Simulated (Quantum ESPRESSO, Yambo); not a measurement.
Two runs on CdSe (F-43m).

```
Cd Se
1.0
     0.00000    3.02500    3.02500
     3.02500    0.00000    3.02500
     3.02500    3.02500    0.00000
Cd Se
1 1
Direct
  0.00000 0.00000 0.00000
  0.75000 0.75000 0.75000
```

The lattice is a measured one from papers, the positions are the Materials Project's; both are kept fixed.

The first (Yambo, G0W0 on PBE, norm-conserving files, 4×4×4 mesh, 167 bands, screening to 210.9 eV, Godby-Needs plasmon pole) moved the gap on the mesh from 0.64 eV to 1.31 eV.

Question: What gap does the second give (Yambo, one-shot COHSEX on PBE, norm-conserving files, 4×4×4 mesh, 167 bands, screening to 210.9 eV, static)?

1.84 eV, that is +0.53 eV from the first. The static limit lacks the factor Z and usually overshoots.

In the one-shot COHSEX run levels were corrected at 1 k point alone, so a gap called «on the mesh» is the least over those, and an edge elsewhere would be missed.

The 4×4×4 mesh is coarse for this cell, which bears on the long-range parts of exchange and screening.

Measured cost of this study's runs, whether or not they are used above (PBE, CdSe, 2 atoms, cutoff 104 Ry), all on 4 MPI ranks of Intel Xeon 6975P-C (Granite Rapids), shared host:

| program | run | k-mesh | bands | wall time |
| --- | --- | --- | --- | --- |
| Quantum ESPRESSO's pw.x | SCF | 6×6×6 | – | 14 s |
| Quantum ESPRESSO's pw.x | states at fixed density | 4×4×4 | 377 | 50 s |

Each time is that of one step. Some steps read the files of earlier runs, which need not all be listed here.

[Paths, hosts, dates, memory and timing lines, banners, echoed tables and standing remarks are left out of the program output.]

[Logs are printed without paths, hosts, clocks, repeated set-up lines and the standing remarks that a program may print on its own settings, such as how far it seeks lower states.]

[Runs of the session that timed out or met a known fault of the program may be left out.]

[Hosts, paths, dates, database ids (printed as entryN), source tags and the programs' standing remarks are cut or masked in the printed files.]

[This study's Quantum ESPRESSO runs used version 7.5.]
